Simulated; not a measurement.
**FeH2S2 (model structure) sheet: optical absorption**

A sheet has no bulk dielectric constant, so the results for FeH2S2 (model structure) are given per area. The cell was made here by substitution or stacking, whether or not such a phase is known.

Method: DFT, PBE, plane-wave PAW, default files, scalar-relativistic, independent-particle optical response without local fields.

### Step 1. The starting structure

The cell holds 5 atoms: 1 Fe, 2 S and 2 H. Its edges and angles: a = 3.942 Å, b = 3.942 Å, c = 33.463 Å, α = 90.0°, β = 90.0°, γ = 120.0°. All O replaced by S in a single layer of FeH2O2. Vacuum lies along c. The height across the vacuum is the one that the program set for its solve, not the one typed.

### Step 2. Relaxation

Spectra hang on bond lengths, so the cell is first brought to its minimum.

This step: DFT, PBE, plane-wave PAW, default files, scalar-relativistic, relaxation.

input.yaml reads:

```yaml
crystal:
  lattice:
    - [3.94175654, 0.0, 0.0]
    - [-1.97087827, 3.4136613, 0.0]
    - [0.0, 0.0, 19.97552948]
  atoms:
    - { symbol: Fe, position: [0.66666667, 0.33333333, 0.5], spin: 3.0 }
    - { symbol: S, position: [0.0, 0.0, 0.56213709] }
    - { symbol: S, position: [0.33333333, 0.66666667, 0.43786291] }
    - { symbol: H, position: [0.0, 0.0, 0.62093821] }
    - { symbol: H, position: [0.33333333, 0.66666667, 0.37906179] }
  periodic: [true, true, false]
magnetization:
  spin_polarized: true
kpoints:
  mp_grid: { grid: [8, 8, 1] }
scf:
  occupations: { method: fermi_dirac, width: 0.05 }
hamiltonian:
  xc: pbe
  pseudopotentials: { kind: paw }
output:
  forces: true
  stress: true
relax:
  f_tol: 0.02
  max_steps: 50
  cell: {}
```

Launch:

```
$ dft run input.yaml --threads 4 --pin off --max-ram 8192MiB --backend cpu --events-out ev --progress --plain --runs-dir out
```

Numbers of over 12 decimals in the logs are rounded to 6 here.

Log:

```text
Warning: crystal.periodic: the lattice vector that does not repeat stood 0.000° off the slab's normal, 19.976 Å along it as the deck builds it. The run solves the slab on a vector along the normal, 33.463 Å long, with every atom where it was (on the deck's vector they left 15.14 Å outside them, and the widest stretch free of ions among them is 1.24 Å). A fractional position that the run reports is one of the run's ce [...]
crystal.periodic: the lattice vector that does not repeat stood 0.000° off the slab's normal, 19.976 Å along it as the deck builds it. The run solves the slab on a vector along the normal, 33.463 Å long, with every atom where it was (on the deck's vector they left 15.14 Å outside them, and the widest stretch free of ions among them is 1.24 Å). A fractional position that the run reports is one of the run's cell, which [...]
Engine: dft, x86_64-unknown-linux-gnu
Pseudopotentials: kind: paw
Pseudopotential: Fe, paw, valence charge 16, recommended cutoff 420 eV (normal), Fe.paw
Pseudopotential: S, paw, valence charge 6, recommended cutoff 420 eV (normal), S.paw
Pseudopotential: H, paw, valence charge 1, recommended cutoff 420 eV (normal), H.paw
Functional definition: PBE
  parameter kappa = 0.804
  parameter beta = 0.066725
  exchange = pbe_x(kappa = kappa, mu = beta*pi^2/3)
  correlation = pbe_c(beta = beta)
Crystal: 5 atoms, lattice volume = 450.275 Å³
Basis set: ecut = 420 eV, 8931 PW (Γ), exchange–correlation on 54×54×450 points (8 copies of the dense FFT grid, shifted against one another)
Bands: 22, of which v1, the nominal top of the filled ones, is band 15 counted from 1 (14 counted from 0)
Symmetry: 12 space group operations
Space group: P-3m1 (ITA 164), of the structure as read, at distance tolerance 7.7e-5 Å
Magnetic group: BNS 164.85 (UNI 1315), of the structure as read, at distance tolerance 7.7e-5 Å
k-points: 10 of 64
Non-local potential: Fe, projectors of the file, l = 0: 3, l = 1: 2, l = 2: 3, l = 3: 1
Non-local potential: S, projectors of the file, l = 0: 2, l = 1: 2, l = 2: 2
Non-local potential: H, projectors of the file, l = 0: 2, l = 1: 1
PAW form: soft (Blöchl's): semilocal exchange-correlation on the pseudo side does not see the compensation charge
PAW one-centre angular grid: Fe, 590 points (default); XC on 64 Gauss nodes
PAW one-centre angular grid: S, 110 points (default); XC on 64 Gauss nodes
PAW one-centre angular grid: H, 110 points (default); XC on 64 Gauss nodes
Initial density: superposition of atomic densities (neutral atoms: chi_scale 0, normalization atom)
Starting moments: Σ|m| = 3 μB on 1 of 5 sites
Initial wavefunctions: pseudopotential atomic-orbital guess
Functional: x = pbe(κ = 0.804, μ = 0.219515), c = pbe(β = 0.066725)
SCF iter   1: F=—  HF=-6315.593110 eV  |F-HF|=—  |Δ(HF+E_count)|=         —  Δρ=2.14e-2 (↑2.14e-2 ↓2.06e-2)  dr2=2.75e0  dr2_m=1.06e0  M=3.974 μB ∫|m|=3.983 μB  β_m=0.30  ethr=3.10e-3  ⟨swp⟩=12.9  Hψ=3510  notcnv=0
Mixer restart at iter 1: flushing history
preconditioner: auto → LDOS  [metal: Δε(μ)=0.022 eV  Ē_g=9.559 eV  σ=0.050 eV  W_gap=0.11  n_scr=18 (ndim 8)  ℏωp=8.2 eV  f_vac=0.780  D(μ)=5.34/eV (n_scr^D=14)]
spin=Collinear: LDOS preconditioning applied to the charge; magnetization (m = ρ↑ − ρ↓) channel mixes plain (no charge-response kernel on spin).
SCF iter   2: F=—  HF=-6315.455286 eV  |F-HF|=—  |Δ(HF+E_count)|=   1.38e-1  Δρ=1.63e-2 (↑1.30e-2 ↓1.63e-2)  dr2=1.25e0  dr2_m=5.38e-1  M=3.998 μB ∫|m|=4.009 μB  β_m=0.57  ethr=3.10e-3  ⟨swp⟩=3.9  Hψ=962  notcnv=0  defer=22
SCF iter   3: F=—  HF=-6315.340728 eV  |F-HF|=—  |Δ(HF+E_count)|=   1.15e-1  Δρ=2.69e-3 (↑1.74e-3 ↓2.69e-3)  dr2=5.80e-2  dr2_m=1.24e-2  M=4.000 μB ∫|m|=4.018 μB  β_m=0.63  ethr=3.10e-3  ⟨swp⟩=5.3  Hψ=1174  notcnv=0  defer=24
SCF iter   4: F=—  HF=-6315.344269 eV  |F-HF|=—  |Δ(HF+E_count)|=         —  Δρ=7.83e-4 (↑5.32e-4 ↓7.83e-4)  dr2=4.43e-3  dr2_m=6.39e-4  M=4.000 μB ∫|m|=4.021 μB  β_m=0.63  ethr=1.93e-4  ⟨swp⟩=3.6  Hψ=954  notcnv=0  defer=25
SCF iter   5: F=—  HF=-6315.349607 eV  |F-HF|=—  |Δ(HF+E_count)|=   5.34e-3  Δρ=5.77e-4 (↑2.88e-4 ↓5.77e-4)  dr2=4.76e-4  dr2_m=4.98e-4  M=4.000 μB ∫|m|=4.023 μB  β_m=0.82  ethr=1.48e-5  ⟨swp⟩=2.5  Hψ=851  notcnv=0  defer=26
SCF iter   6: F=—  HF=-6315.351364 eV  |F-HF|=—  |Δ(HF+E_count)|=   1.76e-3  Δρ=6.23e-4 (↑1.29e-4 ↓6.23e-4)  dr2=4.09e-4  dr2_m=4.57e-4  M=4.000 μB ∫|m|=4.024 μB  β_m=0.91  ethr=1.59e-6  ⟨swp⟩=3.9  Hψ=1034  notcnv=0  defer=26
SCF iter   7: F=—  HF=-6315.352349 eV  |F-HF|=—  |Δ(HF+E_count)|=   9.85e-4  Δρ=8.13e-4 (↑9.55e-5 ↓8.13e-4)  dr2=6.05e-4  dr2_m=7.46e-4  M=4.000 μB ∫|m|=4.025 μB  β_m=0.29  ethr=1.36e-6  ⟨swp⟩=2.5  Hψ=841  notcnv=0  defer=26
SCF iter   8: F=-6315.355794 eV  HF=-6315.354116 eV  |F-HF|=1.68e-3  |Δ(HF+E_count)|=   1.77e-3  Δρ=1.07e-3 (↑5.85e-5 ↓1.07e-3)  dr2=9.58e-4  dr2_m=1.29e-3  M=4.000 μB ∫|m|=4.026 μB  β_m=0.19  ethr=1.36e-6  ⟨swp⟩=2.0  Hψ=786  notcnv=0  defer=26
SCF iter   9: F=-6315.358715 eV  HF=-6315.356338 eV  |F-HF|=2.38e-3  |Δ(HF+E_count)|=   2.22e-3  Δρ=1.28e-3 (↑7.03e-5 ↓1.28e-3)  dr2=1.34e-3  dr2_m=1.83e-3  M=4.000 μB ∫|m|=4.027 μB  β_m=0.30  ethr=1.36e-6  ⟨swp⟩=2.0  Hψ=734  notcnv=0  defer=26
SCF iter  10: F=-6315.365011 eV  HF=-6315.361585 eV  |F-HF|=3.43e-3  |Δ(HF+E_count)|=   5.25e-3  Δρ=1.53e-3 (↑8.97e-5 ↓1.53e-3)  dr2=1.90e-3  dr2_m=2.66e-3  M=4.000 μB ∫|m|=4.029 μB  β_m=0.87  ethr=1.36e-6  ⟨swp⟩=2.4  Hψ=828  notcnv=0  defer=26
SCF iter  11: F=-6315.375358 eV  HF=-6315.372445 eV  |F-HF|=2.91e-3  |Δ(HF+E_count)|=   1.09e-2  Δρ=1.41e-3 (↑1.12e-4 ↓1.41e-3)  dr2=1.67e-3  dr2_m=2.35e-3  M=4.000 μB ∫|m|=4.032 μB  β_m=0.59  ethr=1.36e-6  ⟨swp⟩=3.0  Hψ=1035  notcnv=0  defer=26
SCF iter  12: F=-6315.380575 eV  HF=-6315.379701 eV  |F-HF|=8.74e-4  |Δ(HF+E_count)|=   7.26e-3  Δρ=9.39e-4 (↑1.61e-4 ↓9.39e-4)  dr2=8.86e-4  dr2_m=9.15e-4  M=4.000 μB ∫|m|=4.035 μB  β_m=0.74  ethr=1.36e-6  ⟨swp⟩=3.0  Hψ=1172  notcnv=0  defer=26
SCF iter  13: F=-6315.380861 eV  HF=-6315.380934 eV  |F-HF|=7.34e-5  |Δ(HF+E_count)|=   1.23e-3  Δρ=5.15e-4 (↑8.06e-5 ↓5.15e-4)  dr2=5.61e-4  dr2_m=2.36e-4  M=4.000 μB ∫|m|=4.034 μB  β_m=0.68  ethr=1.36e-6  ⟨swp⟩=2.9  Hψ=961  notcnv=0  defer=28
SCF iter  14: F=-6315.378555 eV  HF=-6315.377089 eV  |F-HF|=1.47e-3  |Δ(HF+E_count)|=   3.85e-3  Δρ=1.05e-3 (↑2.87e-5 ↓1.05e-3)  dr2=9.56e-4  dr2_m=1.16e-3  M=4.000 μB ∫|m|=4.032 μB  β_m=0.68  ethr=1.36e-6  ⟨swp⟩=3.0  Hψ=949  notcnv=0  defer=27  recentre
[...]
relax step   4: F+E_penalty+E_count = -6316.59276804 eV  Δ(F+E_penalty+E_count) = -4.188e-2 eV  max|allowed force component| = 9.571e-2 eV/Å  Δτ_max = 0.0501 Å  P = -0.479 N/m  Ω = 412.366 Å³  energy of the carried Pulay correction = +4.270e-3 eV  fix = [c, alpha, beta]  reactions: c -0.000 N/m  (8 SCF iters, dr2 threshold 5.00e-7 eV, accepted)
[...]
relax step   5: F+E_penalty+E_count = -6316.59528582 eV  Δ(F+E_penalty+E_count) = -2.518e-3 eV  max|allowed force component| = 5.389e-2 eV/Å  Δτ_max = 0.0014 Å  P = -0.293 N/m  Ω = 409.639 Å³  energy of the carried Pulay correction = +4.592e-3 eV  fix = [c, alpha, beta]  reactions: c -0.000 N/m  (6 SCF iters, dr2 threshold 5.00e-7 eV, accepted)
[...]
relax step   6: F+E_penalty+E_count = -6316.59714932 eV  Δ(F+E_penalty+E_count) = -1.864e-3 eV  max|allowed force component| = 3.648e-3 eV/Å  Δτ_max = 0.0029 Å  P = +0.001 N/m  Ω = 405.000 Å³  energy of the carried Pulay correction = +5.144e-3 eV  fix = [c, alpha, beta]  reactions: c +0.000 N/m  (8 SCF iters, dr2 threshold 1.82e-7 eV, accepted)
Basis set: ecut = 420 eV, 7923 PW (Γ), exchange–correlation on 50×50×450 points (8 copies of the dense FFT grid, shifted against one another)
Initial wavefunctions: pseudopotential atomic-orbital guess (no wavefunctions were taken with the density)
iter 1 solved again at ethr=1.27e-6 eV; its pass at ethr=3.10e-3 eV (dr2=3.81e-4 eV) is discarded
SCF iter   1: F=—  HF=-6316.593593 eV  |F-HF|=—  |Δ(HF+E_count)|=         —  Δρ=8.30e-5 (↑5.00e-5 ↓8.30e-5)  dr2=3.61e-5  dr2_m=3.43e-6  M=3.956 μB ∫|m|=3.995 μB  β_m=0.65  ethr=1.27e-6  ⟨swp⟩=4.2  Hψ=4540  notcnv=0
preconditioner: auto → Resta (q_TF=auto, 1.768 Å⁻¹)  ε∞=1.9  [insulator: Δε(μ)=0.258 eV  Ē_g=8.892 eV  σ=0.050 eV  W_gap=0.85  n_scr=18 (ndim 8)  ℏωp=8.7 eV  f_vac=0.790  D(μ)=1.27/eV (n_scr^D=8)  ε∞_Penn≈1.9  vacuum switching on, ρ_ref=5.7e-3 e/Å³]
spin=Collinear: Resta preconditioning applied to the charge; magnetization (m = ρ↑ − ρ↓) channel mixes plain (no charge-response kernel on spin).
SCF iter   2: F=—  HF=-6316.593573 eV  |F-HF|=—  |Δ(HF+E_count)|=   2.04e-5  Δρ=2.75e-5 (↑2.75e-5 ↓2.03e-5)  dr2=5.07e-6  dr2_m=4.17e-7  M=3.955 μB ∫|m|=3.994 μB  β_m=0.52  ethr=1.20e-7  ⟨swp⟩=2.6  Hψ=704  notcnv=0
SCF iter   3: F=—  HF=-6316.593583 eV  |F-HF|=—  |Δ(HF+E_count)|=   1.04e-5  Δρ=2.46e-5 (↑2.46e-5 ↓1.17e-5)  dr2=1.63e-6  dr2_m=4.54e-7  M=3.955 μB ∫|m|=3.994 μB  β_m=0.51  ethr=1.69e-8  ⟨swp⟩=2.6  Hψ=829  notcnv=0
SCF iter   4: F=—  HF=-6316.593584 eV  |F-HF|=—  |Δ(HF+E_count)|=   1.14e-6  Δρ=1.48e-5 (↑9.22e-6 ↓1.48e-5)  dr2=5.81e-7  dr2_m=4.48e-7  M=3.954 μB ∫|m|=3.994 μB  β_m=0.75  ethr=5.44e-9  ⟨swp⟩=2.4  Hψ=679  notcnv=0
SCF iter   5: F=—  HF=-6316.593588 eV  |F-HF|=—  |Δ(HF+E_count)|=   3.88e-6  Δρ=1.31e-5 (↑1.31e-5 ↓8.51e-6)  dr2=4.42e-7  dr2_m=3.67e-7  M=3.954 μB ∫|m|=3.993 μB  β_m=0.88  ethr=1.94e-9  ⟨swp⟩=2.4  Hψ=799  notcnv=0
SCF iter   6: F=—  HF=-6316.593589 eV  |F-HF|=—  |Δ(HF+E_count)|=   8.42e-7  Δρ=8.32e-6 (↑3.10e-6 ↓8.32e-6)  dr2=7.55e-7  dr2_m=5.06e-8  M=3.953 μB ∫|m|=3.993 μB  β_m=0.74  ethr=1.47e-9  ⟨swp⟩=3.5  Hψ=937  notcnv=0
SCF iter   7: F=—  HF=-6316.593589 eV  |F-HF|=—  |Δ(HF+E_count)|=   9.83e-8  Δρ=2.61e-6 (↑5.56e-7 ↓2.61e-6)  dr2=4.80e-8  dr2_m=5.56e-9  M=3.953 μB ∫|m|=3.993 μB  β_m=0.73  ethr=1.47e-9  ⟨swp⟩=2.1  Hψ=628  notcnv=0
SCF iter   8: F=—  HF=-6316.593589 eV  |F-HF|=—  |Δ(HF+E_count)|=   3.89e-8  Δρ=2.72e-7 (↑8.60e-8 ↓2.72e-7)  dr2=6.81e-10  dr2_m=5.18e-11  M=3.954 μB ∫|m|=3.993 μB  β_m=0.85  ethr=1.60e-10  ⟨swp⟩=3.4  Hψ=902  notcnv=0
SCF iter   9: F=—  HF=-6316.593589 eV  |F-HF|=—  |Δ(HF+E_count)|=   1.01e-9  Δρ=3.35e-8 (↑1.97e-8 ↓3.35e-8)  dr2=5.61e-12  dr2_m=1.86e-12  M=3.954 μB ∫|m|=3.993 μB  β_m=0.92  ethr=2.27e-12  ⟨swp⟩=3.1  Hψ=933  notcnv=0
SCF iter  10: F=-6316.593589 eV  HF=-6316.593589 eV  |F-HF|=1.27e-11  |Δ(HF+E_count)|=  8.19e-12  Δρ=4.57e-8 (↑1.17e-8 ↓4.57e-8)  dr2=8.75e-12  dr2_m=2.69e-12  M=3.954 μB ∫|m|=3.993 μB  ethr=1.00e-12  ⟨swp⟩=6.0  Hψ=2112  notcnv=0
SCF 7 converged in 10 iterations: F = -6316.593589 eV  dr2 = 8.75e-12
relax step   7: F+E_penalty+E_count = -6316.59358921 eV  Δ(F+E_penalty+E_count) = +3.560e-3 eV  max|allowed force component| = 5.339e-3 eV/Å  Δτ_max = 0.0000 Å  P = -0.025 N/m  Ω = 405.000 Å³  fix = [c, alpha, beta]  reactions: c -0.000 N/m  stress off target by 2.45e-2 N/m on what of the cell is left free  SCF on the basis re-selected at this cell (its energy is not comparable with the rows above)  (10 SCF iters)
basis re-selected at this cell: Δ(F+E_penalty+E_count) = +3.560e-3 eV, ΔP = -0.025 N/m vs the last step (what re-selecting the basis moved, of the pressure what is left beyond the Pulay correction that the steps carried, after the strain that the cell walked since its last selection, with what the two solves' SCF thresholds leave and, on support functions, any second-order correction that the steps lacked; it is no measure of the basis error at this ecutwfc). The dense FFT grid was sized anew with the basis: this SCF ran on 25×25×225 points, the steps before it on 27×27×225, so part of this shift can come from that change (see relax.cell in the input reference). [rest of the remark cut]
SCF converged after 10 iterations
Magnetization: 3.9536 μB (16.9768 up, 13.0232 down)
Absolute magnetization: 3.9927 μB (∫|ρ↑−ρ↓|, with the PAW one-centre terms)
Spin contamination: 0.0306 ħ² per cell (⟨S²⟩ above its minimum at these occupations)
Per-site moments (μB) at R_I (Å): [(3.370309, 1.026788), (0.042493, 0.560045), (0.042493, 0.560045), (0.00144851, 0.560045), (0.00144851, 0.560045)]
Free energy (F): -6316.593589 eV
Harris-Foulkes:  -6316.593589 eV  (|F-HF|=1.27e-11)
Internal energy: -6316.578912 eV  (E = F + TS)
E sigma→0 (E₀):  -6316.586251 eV
Entropy (-TS):   -0.014677 eV (-2.935 meV/atom)
Fermi energy:    -3.408860 eV
--- Per-component energies (eV) ---
  E_band       = -719.670988
  E_kinetic    = 581.958596
  E_local      = -51121.630557  (includes V_loc(G=0)·N_el)
  E_nonlocal   = 288.419627
  E_hartree    = 25096.021360
  E_xc         = -326.053693
  E_vxc        = -344.396799  (∫ρ·V_xc dr)
  E_paw        = -2572.284241  (= ΣΔE_a)
  E_vpaw       = -316.062733  (= ΣTr[D̂ρ^β])
  E_aug_tail   = -0.001532  (compensation charges beyond the density's cutoff)
  E_ewald      = 21736.991528
  E_smearing   = -0.014677  (= −TS)
  E_closure    = -0.000000  (closes the sum)
  Σ components = -6316.593589   (vs F -6316.593589, Δ=0.00e0)
--- Forces (eV/Å), atoms counted from 1 ---
  atom   1  Fe     0.00000000     0.00000000     0.00000000
  atom   2  S      0.00000000     0.00000000    -0.00472245
  atom   3  S     -0.00000000    -0.00000000     0.00472245
  atom   4  H      0.00000000     0.00000000     0.00533871
  atom   5  H     -0.00000000     0.00000000    -0.00533871
  max |Σ_I F_I| component: 8.67e-19 eV/Å
--- 2D stress c σ (N/m, compression-positive) ---
       -0.024513       0.000000       0.000000
        0.000000      -0.024513      -0.000000
        0.000000      -0.000000      -0.000000
  P = ½ c Tr σ = -0.0245 N/m
--- Relaxed structure (6 steps of the walk, 6 accepted, 1 SCFs on fresh bases) ---
  F+E_penalty+E_count = -6316.59358921 eV   max|allowed force component| = 5.339e-3 eV/Å   (the final SCF, on the basis selected at the relaxed cell)
  cell:  # Å, volume = 404.9995 Å³
    - [3.738334, 0.0, 0]
    - [-1.869167, 3.237492, 0]
    - [0, 0, 33.463219]
  atoms:
    - { symbol: Fe, position: [0.666667, 0.333333, 0.298470] }
    - { symbol: S, position: [-6.476300973533494e-17, -3.700743411970604e-17, 0.335526] }
    - { symbol: S, position: [0.333333, 0.666667, 0.261414] }
    - { symbol: H, position: [-6.476300973533495e-17, -3.7007434119706044e-17, 0.376099] }
    - { symbol: H, position: [0.333333, 0.666667, 0.220841] }
```

Wall time 21 s (4 threads of Intel Xeon Platinum 8488C (Sapphire Rapids), shared host); peak memory 0.9 GiB.

With the open boundary the program solves in a cell lengthened to 33.5 Å along the normal; volumes below are of that cell.

The steps of the relaxation:

```tsv
step	energy less that of the first step (eV)	largest force component (eV/Å)	volume (Å³)
1	0.0000	7.4756	450.28
2	-0.9234	2.7693	437.46
3	-1.1695	1.0679	413.30
4	-1.2114	0.0957	412.37
5	-1.2139	0.0539	409.64
6	-1.2158	0.0036	405.00
7*	-1.2122	0.0053	405.00
```

Relaxation steps marked * repeat the geometry before them on a plane-wave basis chosen anew for their cell, so energy and pressure can jump there.

Forces are held to the 12 operations that the run works with; a distortion that breaks them can't arise in this run.

```tsv
cell as run	before	after	change
a (Å)	3.942	3.738	-5.2 %
b (Å)	3.942	3.738	-5.2 %
```

The atoms that moved most (Å, along periodic axes as changes of fractional coordinates times the final cell, across vacuum about the mean position):

```tsv
atom	dx	dy	dz	length
H5	0.000	0.000	-0.182	0.182
H4	0.000	0.000	0.182	0.182
```

The relaxed structure:

```xyz
5
Lattice="3.7383 0.0000 0.0000 -1.8692 3.2375 0.0000 0.0000 0.0000 33.4632" Properties=species:S:1:pos:R:3
Fe    1.8692    1.0792    9.9878
S     0.0000    0.0000   11.2278
S     0.0000    2.1583    8.7477
H     0.0000    0.0000   12.5855
H     0.0000    2.1583    7.3901
```

The relaxation ends with a largest force component of 0.0053 eV/Å.

(Part 1 of 2 ends here.)

[Logs are printed without paths, hosts, clocks, repeated set-up lines and the standing remarks that a program may print on its own settings, such as how far it seeks lower states.]

[Hosts, paths, dates, database ids (printed as entryN), source tags and the programs' standing remarks are cut or masked in the printed files.]
